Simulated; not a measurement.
# V_B-H2 in BP (F-43m), charge +1, part 2 of 2

One charge state (+1) of a complex in BP (F-43m), run in a cell of 54 host atoms with 1 B taken out and 2 H put in.

Plane-wave PAW DFT, r2SCAN; relaxation and single points of a defect supercell at fixed charge in a uniform background.

So far. Step 2 (Relaxing the atoms, r2SCAN): Neighbours of the added atoms: H54: P22 1.40, H55 1.48, P28 2.39 Å; H55: P24 1.40, H54 1.48, P40 2.39 Å.

### 3. Single point on the relaxed structure

Level of this step: plane-wave PAW DFT, r2SCAN; single point of a charged defect supercell on the structure relaxed with r2SCAN; PAW set soft_1.

This run also reports how far each state near the gap is spread, and the spin density at the nuclei.

File qp1_M2.point/input.yaml:

```yaml
crystal:
  checkpoint: "../qp1_M2.relax.run"
  host: checkpoint
total_charge: 1
basis:
  ecutwfc: 500
  xc_grid: 2
hamiltonian:
  xc: r2scan
  pseudopotentials: { kind: paw, paw: { folder: soft_1 } }
kpoints:
  mp_grid: { grid: [2, 2, 2], shift: [0.5, 0.5, 0.5] }
magnetization:
  spin_polarized: true
  initial_magnetization: 2
  spin_locking: { lock_magnetization: hard }
scf:
  occupations: { method: fixed }
  max_iter: 60
output:
  forces: true
  eigenvalues: true
  charged_corrections:
    epsilon: 9.31
    static_epsilon: 9.42
    defect_position: [0.666667, 0.333333, 0.666667]
  eigenstates: { localisation: true }
  populations: true
  efg: {}
  band_densities: [{ bands: [v1, v1] }, { bands: [c1, c1] }]
  write_density: true
  write_potential: true
  volumetric_format: npy
checkpoint:
  read: "../qp1_M2.relax.run"
  write: "../qp1_M2.point.run"
  compress: false
  write_wavefunctions: false
  write_every: 100000
```

The run is started by

```bash
$ dft run input.yaml --threads 4 --pin off --max-ram 7536MiB --backend cpu --events-out ev --progress --plain --runs-dir out
```

Numbers of over 12 decimals in the logs are rounded to 6 here.

What it wrote:

```text
[...]
crystal.checkpoint: the structure is that of <dir>, a `relax` run, at its step 7: its result, under r2scan at a charge of 1 e; 55 atoms read, 0 with a starting moment; crystal.structure_sha256 for this input is
[...]
Crystal: 55 atoms, lattice volume = 630.129 Å³
Basis set: ecut = 500 eV, 16049 PW (Γ), exchange–correlation on 144×144×144 points (8 copies of the dense FFT grid, shifted against one another)
Bands: 163, of which v1, the nominal top of the filled ones, is band 107 counted from 1 (106 counted from 0)
Symmetry: 1 space group operations
[...]
k-points: 4 of 8 (time reversal used)
[...]
Stability of the state it starts from, as read at its close in the collinear treatment: not read, because the mixer in use, unlike msr1, does not test its closes by its own steps (another_mixer); its run was given moments
Starting moments: Σ|m| = 2 μB on 55 of 55 sites; this step starts from the density that it was given
[...]
SCF iter   1: F=—  HF=-24631.418690 eV  |F-HF|=—  |Δ(HF+E_count)|=         —  Δρ=6.66e-7 (↑6.66e-7 ↓6.61e-7)  dr2=8.60e-9  dr2_τ=3.86e-11  dr2_m=1.05e-11  M=2.000 μB ∫|m|=2.135 μB  β_m=1.20  ethr=1.28e-11  ⟨swp⟩=3.5  Hψ=3073  notcnv=0
[...]
SCF iter   2: F=-24631.418690 eV  HF=-24631.418690 eV  |F-HF|=2.25e-9  |Δ(HF+E_count)|=   1.66e-9  Δρ=5.05e-7 (↑5.05e-7 ↓5.04e-7)  dr2=4.78e-9  dr2_τ=2.11e-11  dr2_m=1.04e-12  M=2.000 μB ∫|m|=2.135 μB  ethr=4.02e-12  ⟨swp⟩=7.4  Hψ=5701  notcnv=0
SCF 1 converged in 2 iterations: F = -24631.418690 eV  dr2 = 4.78e-9
[...]
this state was not tested for a lower state beside it, because the mixer in use, unlike msr1, does not test its closes by its own steps (another_mixer; see scf.mixing.algorithm and scf.lower_state_search)
SCF converged after 2 iterations
Magnetization: 2.0000 μB (108.0000 up, 106.0000 down)
Absolute magnetization: 2.1381 μB (∫|ρ↑−ρ↓|, with the PAW one-centre terms)
[...]
Per-site moments (μB) at R_I (Å): [(0.00102892, 0.808033), (0.026975, 0.809535), (0.00116771, 0.808022), [... 52 left out ...]
Free energy (F): -24631.418690 eV
[...]
Internal energy: -24631.418690 eV  (E = F + TS)
E sigma→0 (E₀):  -24631.418690 eV
Fermi energy:    9.107975 (↑ 9.321050, ↓ 8.595022) eV
[...]
--- Forces (eV/Å), atoms counted from 1 ---
  atom   1  B     -0.00080532     0.00007923     0.00001430
  atom   2  P     -0.00239683     0.00003682     0.00022201
  [... 2 atoms left out ...]
  atom   5  B      0.00041573     0.00025653     0.00093563
  [... 5 atoms left out ...]
  atom  11  B      0.00108723    -0.00078685    -0.00023805
  [... 10 atoms left out ...]
  atom  22  P     -0.00027796     0.00005181     0.00163173
  [... 1 atom left out ...]
  atom  24  P      0.00161016     0.00171568    -0.00198438
  [... 3 atoms left out ...]
  atom  28  P     -0.00075047     0.00048650    -0.00139796
  [... 6 atoms left out ...]
  atom  35  B      0.00037331     0.00027005     0.00089320
  [... 4 atoms left out ...]
  atom  40  P      0.00037936    -0.00005268    -0.00120235
  [... 11 atoms left out ...]
  atom  52  B     -0.00077894     0.00112498    -0.00030153
  [... 1 atom left out ...]
  atom  54  H     -0.00082007    -0.00026162     0.00136017
  atom  55  H     -0.00011395    -0.00110872     0.00121512
  max |Σ_I F_I| component: 5.90e-3 eV/Å
--- PAW observables at the nuclei: V_zz in 10²¹ V/m², potentials from the cell's mean, atoms counted from 1 ---
  [... 8 lines on atoms farther from the defect left out ...]
  atom   5  B  V_zz =    +0.153849   η = 0.4044   by run symmetry: allowed
            electrostatic potential = -325.665399 V   contact ρ = 485.085116 e/Å³   contact ρ_s (e/Å³): all electrons +0.029871, valence +0.045985
  [... 10 lines on atoms farther from the defect left out ...]
  atom  11  B  V_zz =    +0.246266   η = 0.4141   by run symmetry: allowed
[...]
atom  22  P  V_zz =    +3.081630   η = 0.3609   by run symmetry: allowed
[...]
atom  24  P  V_zz =    +2.797971   η = 0.2959   by run symmetry: allowed
[...]
atom  28  P  V_zz =    +4.133855   η = 0.0614   by run symmetry: allowed
[...]
atom  35  B  V_zz =    +0.153845   η = 0.4095   by run symmetry: allowed
[...]
atom  40  P  V_zz =    +4.131575   η = 0.0612   by run symmetry: allowed
[...]
atom  52  B  V_zz =    +0.247411   η = 0.4137   by run symmetry: allowed
[...]
atom  54  H  V_zz =    +1.753935   η = 0.0435   by run symmetry: allowed
[...]
atom  55  H  V_zz =    +1.776204   η = 0.0388   by run symmetry: allowed
[...]
--- Charged-cell corrections in eV (Makov–Payne, q = +1.000 e, ε = 9.310 of the electrons, 9.420 with the ions) ---
[...]
E_corr1          = +0.260537  (monopole, q²α_M/2εL)
  F Makov-Payne    = n/a  (the rows are of the electrons' constant alone; dft place-levels tells what screens the charge)
[...]
--- Band table (eV; the first three rows and the last of 8) ---
[...]
[... further k-points left out ...]
--- Löwdin populations: 55 sites ---
  site symbol       q [e]    m [muB]
     0      B      3.6267     0.0009
     1      P      4.2712     0.0514
  [... 2 atoms left out ...]
     4      B      3.6301     0.0140
  [... 5 atoms left out ...]
    10      B      3.6265     0.0037
  [... 10 atoms left out ...]
    21      P      4.3004     0.0454
  [... 1 atom left out ...]
    23      P      4.2994     0.0396
  [... 3 atoms left out ...]
    27      P      4.4400     0.6182
  [... 6 atoms left out ...]
    34      B      3.6301     0.0140
  [... 4 atoms left out ...]
    39      P      4.4401     0.6182
  [... 11 atoms left out ...]
    51      B      3.6264     0.0036
  [... 1 atom left out ...]
    53      H      1.0025     0.0012
    54      H      1.0030     0.0001
  spilling = 0.008420 (of n_electrons = 214.000000)
--- Band densities, each state counted as filled ---
  window                                       electrons  max residual (eV)  cut levels
  bands: [v1, v1]                    1.000000 + 1.000000             1.5e-5           0
  bands: [c1, c1]                    1.000000 + 1.000000             1.5e-5           0
```

It took 63 s on 4 threads of Arm Neoverse V1, shared host; peak memory 3 GiB; 4.1 min of CPU time.

From eigenstates.tsv, first k-point; energies on the run's zero. The participation number counts the atoms that a state is spread over, of 55; bands count from 0.

```csv
spin,band,energy (eV),occupation,participation,largest share on,share
down,100,7.587,1.00,46.1,B9,0.03
down,101,7.791,1.00,47.3,P46,0.04
down,102,7.826,1.00,47.3,P42,0.03
down,103,8.044,1.00,51.7,P47,0.03
down,104,8.575,1.00,45.2,P40,0.04
down,105,8.595,1.00,44.1,P47,0.03
down,106,9.433,0.00,17.7,P28,0.14
down,107,10.271,0.00,11.6,P40,0.19
down,108,10.872,0.00,49.6,P22,0.05
down,109,11.059,0.00,52.0,P20,0.03
down,110,11.101,0.00,52.4,P40,0.03
up,102,7.755,1.00,44.1,P30,0.04
up,103,7.974,1.00,50.6,P47,0.03
up,104,8.242,1.00,40.8,P40,0.07
up,105,8.375,1.00,35.8,P28,0.07
up,106,8.928,1.00,48.1,P28,0.05
up,107,9.321,1.00,20.5,P40,0.13
up,108,10.814,0.00,50.1,P22,0.05
up,109,11.022,0.00,52.2,P12,0.03
up,110,11.035,0.00,53.1,P44,0.03
up,111,11.314,0.00,50.2,P20,0.03
up,112,11.329,0.00,48.5,P30,0.03
```

Under r2SCAN at the first k-point of a 2×2×2 shifted mesh, the highest filled state is spin up, spread over 20 of 55 atoms, and the lowest empty one, 0.11 eV above it, is spin down, spread over 18 of 55 atoms.

Löwdin populations of the atoms near the centre, and their excess over far atoms of the same element, which can also hold differences between inequivalent host sites (the log counts sites from 0):

| atom | distance from the centre (Å) | electrons | excess |
| --- | --- | --- | --- |
| H55 | 0.77 | 1.003 | - |
| H54 | 0.79 | 1.002 | - |
| P28 | 2.12 | 4.440 | 0.164 |
| P40 | 2.13 | 4.440 | 0.164 |
| P24 | 2.13 | 4.299 | 0.024 |
| P22 | 2.14 | 4.300 | 0.025 |
| B35 | 3.21 | 3.630 | 0.004 |
| B5 | 3.21 | 3.630 | 0.004 |

The largest moments in the atoms' spheres: P40 0.19, P28 0.19, P16 0.04, P4 0.03, P34 0.03, P32 0.03 μB.

Contact couplings A = (2/3) μ0 ge μB gN μN ρs / (2S h), for each element's most abundant magnetic isotope:

| atom | isotope | distance from the centre (Å) | contact spin density (e/Å³) | A (MHz) |
| --- | --- | --- | --- | --- |
| P40 | 31P | 2.13 | 1.95 | 261.2 |
| P28 | 31P | 2.12 | 1.95 | 261.2 |
| P16 | 31P | 4.94 | 0.650 | 87.2 |
| P2 | 31P | 4.94 | 0.431 | 57.8 |
| P32 | 31P | 4.94 | 0.431 | 57.8 |
| P34 | 31P | 4.94 | 0.430 | 57.8 |
| P4 | 31P | 4.94 | 0.430 | 57.7 |
| P22 | 31P | 2.14 | 0.320 | 43.0 |
| P24 | 31P | 2.13 | 0.285 | 38.2 |
| P20 | 31P | 4.94 | 0.136 | 18.2 |

Spin density in the ac plane at fractional y = 0.333, through the centre, with atoms of B and H within 0.45 Å of it.

Values in e/Å³, 13 rows by 16 columns, each cell a mean:
```
0.00 0.00 0.00 0.00 0.00 0.01 0.01 0.01 0.00 0.00 0.00 0.00 0.00 0.00 0.00 0.00
0.00 0.00 0.00 0.00 0.00 0.00 0.00 0.00 0.01 0.01 0.00 0.00 0.00 0.00 0.00 0.00
0.00 0.00 0.00 0.00 0.00 0.00 0.00 0.00 0.00 0.02 0.01 0.00 0.00 0.00 0.00 0.00
0.00 0.01 0.00 0.00 0.01 0.00 0.00 0.00 0.00 0.00 0.00 0.00 0.01 0.01 0.00 0.01
0.00 0.02 0.02 0.00 0.01 0.01 0.01 0.01 0.01 0.01 0.00 0.01 0.06 0.08 0.01 0.00
0.01 0.00 0.02 0.01 0.00 0.01 0.01 0.01 0.01 0.02 0.01 0.00 0.06 0.14 0.06 0.00
0.02 0.00 0.00 0.00 0.00 0.00 0.00 0.00 0.00 0.00 0.00 0.00 0.01 0.04 0.02 0.00
0.01 0.00 0.00 0.00 0.00 0.00 0.00 0.00 0.00 0.00 0.00 0.00 0.00 0.00 0.00 0.00
0.00 0.00 0.00 0.00 0.00 0.00 0.00 0.00 0.00 0.00 0.00 0.00 0.00 0.00 0.00 0.01
0.00 0.02 0.03 0.01 0.00 0.00 0.00 0.00 0.00 0.00 0.00 0.00 0.00 0.00 0.00 0.00
0.00 0.00 0.01 0.01 0.00 0.00 0.00 0.00 0.00 0.00 0.00 0.00 0.00 0.00 0.00 0.00
0.00 0.00 0.00 0.00 0.01 0.01 0.00 0.00 0.00 0.00 0.00 0.00 0.00 0.00 0.00 0.00
0.00 0.00 0.00 0.00 0.01 0.01 0.00 0.00 0.00 0.00 0.00 0.00 0.00 0.00 0.00 0.00
```
Columns run along a (9.6 Å), rows up along c (9.6 Å). Atoms in or near the plane, at fractional coordinates: B at (0.00, 0.00), B at (0.00, 0.33), B at (0.00, 0.67), B at (0.33, 0.00), B at (0.33, 0.33), B at (0.33, 0.67), B at (0.67, 0.00), B at (0.67, 0.33), H at (0.65, 0.61), H at (0.65, 0.76).

Electrostatic potential energy in the ac plane at fractional y = 0.333, through the centre, with atoms of B and H within 0.45 Å of it. With pseudopotentials it is smooth inside the atoms' cores, unlike the true potential.

Values in eV, 13 rows by 16 columns, each cell a mean:
```
-23  -5   0  -7  -3 -19 -13   2 -10  -4 -11 -18   2  -4  -5  -6
  7   8   3 -17 -12   6   8   8  -5 -11   4   8   8  -3 -20  -4
  9  12  11   5   0   7  11  12  10   2  -4  10  12  10   3   2
-11   9  11   8 -12 -16   5  11  11   8  -6   6  12  11   4 -19
-30  -4   3   1  -7 -29 -15   5   5   3  -3   9  10   6   4 -15
  1   5  -1 -20  -8   2   2   3 -13  -9  -8   6  10   0 -15  -4
  7  11   9  -1  -4   7  11   9  -1  -7   4  10  12   9  -3  -4
  1  11  11   8  -5  -4   9  11   9   1  -5   7  11  11   6  -7
-29   0   7   6 -13 -31 -10   7   6  -3 -30 -20   6   7   4 -24
-11  -1  -2 -15  -3  -7  -5   2 -13  -8  -5 -12   2  -8 -13  -2
  9  10   6 -10  -9   6  10   9  -4 -13   2   9  10   2 -14  -4
  7  11  11   8   1   4  10  11   9   2   0   9  12  11   6   0
-22   5  10   7 -16 -27  -3   8   7  -4 -29 -15   8   9   5 -25
```
Columns run along a (9.6 Å; values clipped at the 3rd and 97th percentile), rows up along c (9.6 Å). Atoms in or near the plane, at fractional coordinates: B at (0.00, 0.00), B at (0.00, 0.33), B at (0.00, 0.67), B at (0.33, 0.00), B at (0.33, 0.33), B at (0.33, 0.67), B at (0.67, 0.00), B at (0.67, 0.33), H at (0.65, 0.61), H at (0.65, 0.76).

Valence density in the ac plane at fractional y = 0.333, through the centre, with atoms of B and H within 0.45 Å of it. It is the smooth field of the valence electrons, not physical close to the nuclei.

Ten even steps from '_' (0.1 e/Å³) to '@' (1.3 e/Å³), each cell a mean:
```
====++==----==++++==++++====--==++++==++++==----==++++
==============++====--================--==========++==
::::::::====--==--::::..::----====--::....::--==--==--
..____..::--====--..______..::==++--..____..::--====--
::________::====--::________..--****::________::--====
--..______..--====--..________..++@@++..______..::==++
==::..____..::==++==::..________..==--..______..::==++
--==--::..::--====--==--................____....::====
==++++==----==++++==++++--::::--++++::____..::::--==++
==============++============--==**@@++..__..::--==++++
--::::::--======--::::::--======++++==..__..::--======
::..__..::--====--....__..::--====--::______..--====--
::..______::====--::______..::====--..________..--====
--..______..--====--..______..--++==::..______..::==++
==::..____..::==++==::..____..::==++==::..____..::==++
--==--::..::--====--==--::..::--====--==--::....::====
====++==----==++++==++++==----==++++====++==----==++++
==============++================++++==============++==
::::::--========--::::::::--======--::::::--========--
....__..::--====--..____..::--====--....__..::--====--
..________::====--::________::==++==::________::====--
--..______..--====--..______..--++++--..______..::==++
==::..____..::==++==::..____..::==++==--..____..::==++
--==--::....--====--==--::::::--====--==--::....::====
```
Columns run along a (9.6 Å), rows up along c (9.6 Å). Atoms in or near the plane, at fractional coordinates: B at (0.00, 0.00), B at (0.00, 0.33), B at (0.00, 0.67), B at (0.33, 0.00), B at (0.33, 0.33), B at (0.33, 0.67), B at (0.67, 0.00), B at (0.67, 0.33), H at (0.65, 0.61), H at (0.65, 0.76).

From the caveats of place-levels on the r2SCAN run of this state at a 2×2×2 shifted mesh, each cut to its opening words:

- charge +1 (2 μB): it parts from the run at its places by a charge that spreads by about 1.6 Å along one vector (1.4 Å or more is wide), by its potential at epsilon 9.31, taken [...]
- charge +1 (2 μB): its alignment with the host at atomic sites is doubtful: the mean over the far sites moves by -0.1037 eV from their farther parts to their nearer, more than [...]
- charge +1 (2 μB): its moments are held at its close (magnetization.spin_locking), by a field of 0.089 eV a Bohr magneton, and its energy and levels are of the state that this [...]
- charge +1 (2 μB): flagged: stability check not made

### 4. Summary of results

- charge: +1
- total moment: 2.00 μB, locked in the input
- energy over the lowest state of this charge, uncorrected: 0.31 eV
- energy gained in the first finished relaxation of this state as set up: 3.77 eV, from the start as set up
- largest displacement from the places given at the start: 0.37 Å
- atoms nearest to the centre: H 0.77, H 0.79, P 2.12, P 2.13, P 2.13, P 2.14 Å
- correction by place-levels, image charge and alignment (r2SCAN): 0.06 eV
- highest filled state at the first k-point: spin up, spread over 20 of 55 atoms
- lowest empty state at the first k-point: 0.11 eV above it, spin down, spread over 18 of 55 atoms
- largest contact hyperfine coupling: 261 MHz (31P, P40)

At charge +1 the cell relaxes by 3.77 eV from its start (a figure that depends in part on that start) in its first finished relaxation; after the last one (r2SCAN) atoms stand up to 0.37 Å from the places given at the start; at the first k-point the highest filled state is spread over 20 of 55 atoms and the lowest empty one lies 0.11 eV above it. place-levels (r2SCAN) holds charge +1 at 0 μB (lowest) and 2 μB (0.33 eV over the lowest), and puts (+1/0) at 0.05 eV above the valence top, with a gap of 1.41 eV. Another run of this charge, with another spin or start, lies 0.31 eV lower under r2SCAN at a 2×2×2 shifted mesh, so this is not the ground state. The energy fell by 3.767 eV from the randomly displaced start; against the sites as typed, H54 ends farthest off, by 0.37 Å, once the mean shift is taken out. Limits: r2SCAN makes the gap too small and tends to spread out bound carriers.

[Logs are printed without paths, hosts, clocks, repeated set-up lines and the standing remarks that a program may print on its own settings, such as how far it seeks lower states.]

[Hosts, paths, dates, database ids (printed as entryN), source tags and the programs' standing remarks are cut or masked in the printed files.]

[A defect's name tells the site on which it was built; relaxed atoms can leave that site.]

[For some hosts the program warned that the k-mesh of the response run may be too coarse for force constants and the static dielectric constant; such warnings are not shown here.]
